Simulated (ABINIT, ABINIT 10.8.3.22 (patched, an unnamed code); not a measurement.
# How the form of the self-energy moves the gap of BN (Qingsongite)

Aim: compare treatments of exchange, screening and correlation for the gap of BN (Qingsongite).

Program: ABINIT 10.8.3.22 (patched build). Level of theory: LDA and many-body steps on it, plane waves. Results are calculated unless marked as measured.

Most raw output is cut from this account.

## 1. The structure

It takes space group F-43m (No. 216, cubic). Conventional cell: a = 3.615 Å, b = 3.615 Å, c = 3.615 Å, α = 90.00°, β = 90.00°, γ = 90.00°. Nearest to B lie 4 N at 1.57 Å. Nearest to N lie 4 B at 1.57 Å. Farther neighbours and most contacts between anions are not listed.

The cell and positions come from the Crystallography Open Database and are kept as given unless a step says otherwise.

## 2. Empty states on the mesh, 6×6×6 mesh, 85 bands

This step: ABINIT 10.8.3.22 (patched build); DFT, LDA, plane waves, norm-conserving pseudopotentials.

The sums over transitions need many empty states on a uniform mesh; this step solves for them.

The input, run.abi:

```
acell 3*1.0 Angstrom
rprim 
  -0.000000000000 1.807500000000 1.807500000000
  1.807500000000 0.000000000000 1.807500000000
  1.807500000000 1.807500000000 -0.000000000000
ntypat 2
znucl 5 7
natom 2
typat 1 2
xred 
  0.000000000000 0.000000000000 0.000000000000
  0.250000000000 0.250000000000 0.250000000000
pp_dirpath "pseudos"
pseudos "B.upf, N.upf"
ecut 36
ngkpt 6 6 6
nshiftk 1
shiftk 0 0 0
kptopt 1
chksymbreak 0
iscf -2
irdden 1
istwfk *1
nband 85
nbdbuf 6
tolwfr 1e-09
nstep 60
prtvol 0
indata_prefix "in"
outdata_prefix "out"
tmpdata_prefix "tmp"
```

Run with:

```console
$ abinit run.abi > log
```

Elapsed: 24 s, on 1 MPI rank of Arm Neoverse V1, shared host; peak memory 0.07 GiB.

This step gave:

| Quantity | Value |
| --- | --- |
| gap | 4.420 eV |
| k of the valence top | 0, 0, 0 |
| k of the conduction bottom | 0.5, 0.5, 0 |
| least direct gap | 8.748 eV |
| k points computed | 16 |
| lowest point of the top converged band, above the valence top | 178.8490 eV |

On this mesh the gap is 4.420 eV.

The density comes from a self-consistent run that is not shown.

## 3. Screening, 6×6×6 mesh, 34 bands, screening to 141.5 eV

The RPA dielectric matrix is built and inverted for each q.

This step: RPA screening on LDA, plane waves, norm-conserving pseudopotentials.

run.abi: that of step 2 with these lines changed.

```diff
@@ -20,10 +20,11 @@
 chksymbreak 0
-iscf -2
-irdden 1
 istwfk *1
-nband 85
-nbdbuf 6
-tolwfr 1e-09
-nstep 60
-prtvol 0
+occopt 1
+irdwfk 1
+optdriver 3
+nband 34
+ecuteps 5.2
+inclvkb 2
+awtr 1
+symchi 1
 indata_prefix "in"
```

Run with:

```console
$ abinit run.abi > log
```

Wall time 14 s (1 MPI rank); peak memory 0.11 GiB.

This step gave:

```
ε∞ with local fields, on this mesh, along the program's q direction : 4.443
the same without local fields                                       : 4.788
plasma frequency                                                    : 30.56 eV
plane waves in the screening matrix                                 : 59
```

Local fields lower ε∞ by 7 %. On a Γ-centred mesh this coarse the value itself is usually too large, while a short band sum pulls it down.

## 4. G0W0, Godby-Needs plasmon pole

The self-energy is evaluated for the states that the input lists, and the levels follow from it, in one-shot runs by the linearised quasiparticle equation.

This step: G0W0 on LDA, plane waves, norm-conserving pseudopotentials.

run.abi: that of step 3 with these lines changed.

```diff
@@ -23,8 +23,17 @@
 irdwfk 1
-optdriver 3
+optdriver 4
 nband 34
+gwcalctyp 0
+ecutsigx 36
+symsigma 1
+nkptgw 2
+kptgw 
+  0.0000000000 0.0000000000 0.0000000000
+  0.5000000000 0.5000000000 0.0000000000
+bdgw 
+  2 7
+  3 6
 ecuteps 5.2
-inclvkb 2
-awtr 1
-symchi 1
+irdscr 1
+ppmodel 1
 indata_prefix "in"
```

Run with:

```console
$ abinit run.abi > log
```

Elapsed: 3.3 s, on 1 MPI rank; peak memory 0.11 GiB.

This step gave:

```yaml
g0w0_gap_on_the_points_computed: 6.096 eV
starting_gap_on_the_mesh: 4.420 eV
k_of_the_valence_top: 0, 0, 0
k_of_the_conduction_bottom: 0.5, 0.5, 0
z_at_the_valence_top: 0.829
z_at_the_conduction_bottom: 0.854
least_direct_g0w0_gap_on_the_computed_points: 10.88 eV
```

The gap on the mesh goes from 4.42 eV to 6.10 eV, a correction of +1.68 eV.

## 5. G0W0, von der Linden-Horsch plasmon pole

run.abi: that of step 4 with these lines changed.

```diff
@@ -37,3 +37,3 @@
 irdscr 1
-ppmodel 1
+ppmodel 3
 indata_prefix "in"
```

Run with:

```console
$ abinit run.abi > log
```

The job ended after 2.4 s (1 MPI rank; peak memory 0.11 GiB).

Numbers from this step:

| Property | Result |
| --- | --- |
| G0W0 gap on the points computed | 6.082 eV |
| starting gap on the mesh | 4.420 eV |
| k of the valence top | 0, 0, 0 |
| k of the conduction bottom | 0.5, 0.5, 0 |
| Z at the valence top | 0.854 |
| Z at the conduction bottom | 0.877 |
| least direct G0W0 gap on the computed points | 10.92 eV |

Against G0W0 in ABINIT (6×6×6 mesh, 34 bands, screening to 141.5 eV, Godby-Needs plasmon pole), the gap moves by −0.014 eV.

## 6. G0W0, Hybertsen-Louie plasmon pole

run.abi: that of step 5 with these lines changed.

```diff
@@ -37,3 +37,3 @@
 irdscr 1
-ppmodel 3
+ppmodel 2
 indata_prefix "in"
```

Run with:

```console
$ abinit run.abi > log
```

The job ended after 3.6 s (1 MPI rank; peak memory 0.11 GiB).

This step gave:

| Quantity | Value |
| --- | --- |
| G0W0 gap on the points computed | 6.161 eV |
| starting gap on the mesh | 4.420 eV |
| k of the valence top | 0, 0, 0 |
| k of the conduction bottom | 0.5, 0.5, 0 |
| least direct G0W0 gap on the computed points | 11.04 eV |

Against G0W0 in ABINIT (6×6×6 mesh, 34 bands, screening to 141.5 eV, Godby-Needs plasmon pole), the gap moves by +0.065 eV.

## 7. One-shot COHSEX

This step: one-shot COHSEX on LDA, plane waves, norm-conserving pseudopotentials.

run.abi: that of step 6 with these lines changed.

```diff
@@ -25,3 +25,3 @@
 nband 34
-gwcalctyp 0
+gwcalctyp 7
 ecutsigx 36
@@ -37,3 +37,2 @@
 irdscr 1
-ppmodel 2
 indata_prefix "in"
```

Run with:

```console
$ abinit run.abi > log
```

It took 1.8 s on 1 MPI rank; peak memory 0.09 GiB.

This step gave:

```
quasiparticle gap on the points computed              : 7.298 eV
starting gap on the mesh                              : 4.420 eV
k of the valence top                                  : 0, 0, 0
k of the conduction bottom                            : 0.5, 0.5, 0
least direct quasiparticle gap on the computed points : 11.88 eV
```

Against G0W0 in ABINIT (6×6×6 mesh, 34 bands, screening to 141.5 eV, Godby-Needs plasmon pole), the gap moves by +1.202 eV.

## 8. One-shot Hartree-Fock

This step: one-shot Hartree-Fock on LDA, plane waves, norm-conserving pseudopotentials.

run.abi: that of step 7 with these lines changed.

```diff
@@ -24,4 +24,4 @@
 optdriver 4
-nband 34
-gwcalctyp 7
+nband 8
+gwcalctyp 5
 ecutsigx 36
@@ -35,4 +35,4 @@
   3 6
-ecuteps 5.2
-irdscr 1
+ixc_sigma 40
+fftgw 31
 indata_prefix "in"
```

Run with:

```console
$ abinit run.abi > log
```

Elapsed: 1.7 s, on 1 MPI rank; peak memory 0.08 GiB.

Numbers from this step:

| Property | Result |
| --- | --- |
| quasiparticle gap on the points computed | 13.58 eV |
| starting gap on the mesh | 4.420 eV |
| k of the valence top | 0, 0, 0 |
| k of the conduction bottom | 0.5, 0.5, 0 |
| least direct quasiparticle gap on the computed points | 19.17 eV |

Against G0W0 in ABINIT (6×6×6 mesh, 34 bands, screening to 141.5 eV, Godby-Needs plasmon pole), the gap moves by +7.488 eV.

## 9. Screening, 6×6×6 mesh, 34 bands, screening to 141.5 eV

This step: RPA screening on LDA, plane waves, norm-conserving pseudopotentials.

run.abi: that of step 8 with these lines changed.

```diff
@@ -23,16 +23,14 @@
 irdwfk 1
-optdriver 4
-nband 8
-gwcalctyp 5
-ecutsigx 36
-symsigma 1
-nkptgw 2
-kptgw 
-  0.0000000000 0.0000000000 0.0000000000
-  0.5000000000 0.5000000000 0.0000000000
-bdgw 
-  2 7
-  3 6
-ixc_sigma 40
-fftgw 31
+optdriver 3
+nband 34
+ecuteps 5.2
+inclvkb 2
+awtr 1
+symchi 1
+gwcalctyp 2
+nfreqre 16
+freqremax 40 eV
+nfreqim 8
+spmeth 1
+nomegasf 120
 indata_prefix "in"
```

Run with:

```console
$ abinit run.abi > log
```

The job ended after 18 s (1 MPI rank; peak memory 0.12 GiB).

This step gave:

```
ε∞ with local fields, on this mesh, along the program's q direction : 4.45
the same without local fields                                       : 4.796
plasma frequency                                                    : 30.56 eV
plane waves in the screening matrix                                 : 59
```

## 10. G0W0, contour deformation

This step: G0W0 on LDA, plane waves, norm-conserving pseudopotentials.

run.abi: that of step 9 with these lines changed.

```diff
@@ -23,14 +23,16 @@
 irdwfk 1
-optdriver 3
+optdriver 4
 nband 34
+gwcalctyp 2
+ecutsigx 36
+symsigma 1
+nkptgw 2
+kptgw 
+  0.0000000000 0.0000000000 0.0000000000
+  0.5000000000 0.5000000000 0.0000000000
+bdgw 
+  2 7
+  3 6
 ecuteps 5.2
-inclvkb 2
-awtr 1
-symchi 1
-gwcalctyp 2
-nfreqre 16
-freqremax 40 eV
-nfreqim 8
-spmeth 1
-nomegasf 120
+irdscr 1
 indata_prefix "in"
```

Run with:

```console
$ abinit run.abi > log
```

Run time: 2.9 s. Hardware: 1 MPI rank; peak memory 0.13 GiB.

This step gave:

* G0W0 gap on the points computed: 6.153 eV
* starting gap on the mesh: 4.420 eV
* k of the valence top: 0, 0, 0
* k of the conduction bottom: 0.5, 0.5, 0
* least direct G0W0 gap on the computed points: 10.93 eV

Against G0W0 in ABINIT (6×6×6 mesh, 34 bands, screening to 141.5 eV, Godby-Needs plasmon pole), the gap moves by +0.057 eV.

## 11. The runs together

Times are wall times on 1 MPI rank of Arm Neoverse V1, shared host, good to a factor of about two. A run's time includes the screening step that it read.

```
                                     run   mesh  bands  screening cutoff (eV)  DFT gap (eV)  gap on the mesh (eV)  direct (eV)  ε∞ used   time
          G0W0, Godby-Needs plasmon pole  6×6×6     34                  141.5         4.420                 6.096       10.880     4.44   17 s
G0W0, von der Linden-Horsch plasmon pole  6×6×6     34                  141.5         4.420                 6.082       10.922     4.44   16 s
      G0W0, Hybertsen-Louie plasmon pole  6×6×6     34                  141.5         4.420                 6.161       11.039     4.44   17 s
                         one-shot COHSEX  6×6×6     34                  141.5         4.420                 7.298       11.879     4.44   16 s
                   one-shot Hartree-Fock  6×6×6      -                      -         4.420                13.584       19.168        -  1.7 s
               G0W0, contour deformation  6×6×6     34                  141.5         4.420                 6.153       10.926     4.45   21 s
```

## 12. Summary of results

```
G0W0, Godby-Needs plasmon pole           : 6.096 eV
G0W0, von der Linden-Horsch plasmon pole : 6.082 eV
G0W0, Hybertsen-Louie plasmon pole       : 6.161 eV
one-shot COHSEX                          : 7.298 eV
one-shot Hartree-Fock                    : 13.584 eV
G0W0, contour deformation                : 6.153 eV
known limits                             : not at the basis limit; coarse k mesh
```

**Reading.** G0W0, von der Linden-Horsch plasmon pole: −0.014 eV against G0W0, Godby-Needs plasmon pole. G0W0, Hybertsen-Louie plasmon pole: +0.065 eV against G0W0, Godby-Needs plasmon pole. One-shot COHSEX: +1.202 eV against G0W0, Godby-Needs plasmon pole. One-shot Hartree-Fock: +7.488 eV against G0W0, Godby-Needs plasmon pole. G0W0, contour deformation: +0.057 eV against G0W0, Godby-Needs plasmon pole. Bare exchange alone opens the gap to 13.58 eV; against G0W0, correlation takes back 7.49 eV. Static COHSEX lies above G0W0: it lacks the factor Z and overstates the Coulomb hole of the filled states. Bands and cutoff are finite, so the gap is not at the basis limit. The miss can reach some tenths of an eV and take either sign; the mesh is an error of its own. In the G0W0 runs levels were corrected at 2 k points alone, so a gap called «on the mesh» is the least over those, and an edge elsewhere would be missed. The 6×6×6 mesh is coarse for this cell, which bears on the long-range parts of exchange and screening.

[Paths, hosts, dates, memory and timing lines, banners, echoed tables and standing remarks are left out of the program output.]

[Logs are printed without paths, hosts, clocks, repeated set-up lines and the standing remarks that a program may print on its own settings, such as how far it seeks lower states.]

[Runs of the session that timed out or met a known fault of the program may be left out.]

[Hosts, paths, dates, database ids (printed as entryN), source tags and the programs' standing remarks are cut or masked in the printed files.]

[G0W0 gaps are taken among the corrected bands and points alone; a level outside them can change the order at an edge.]

[Where the unnamed code stands beside ABINIT at settings called matched, ABINIT's density can come from a denser mesh and the files from another edition; pairs whose starting gaps differed by over 0.03 eV were left out, so agreement reads better than it is.]
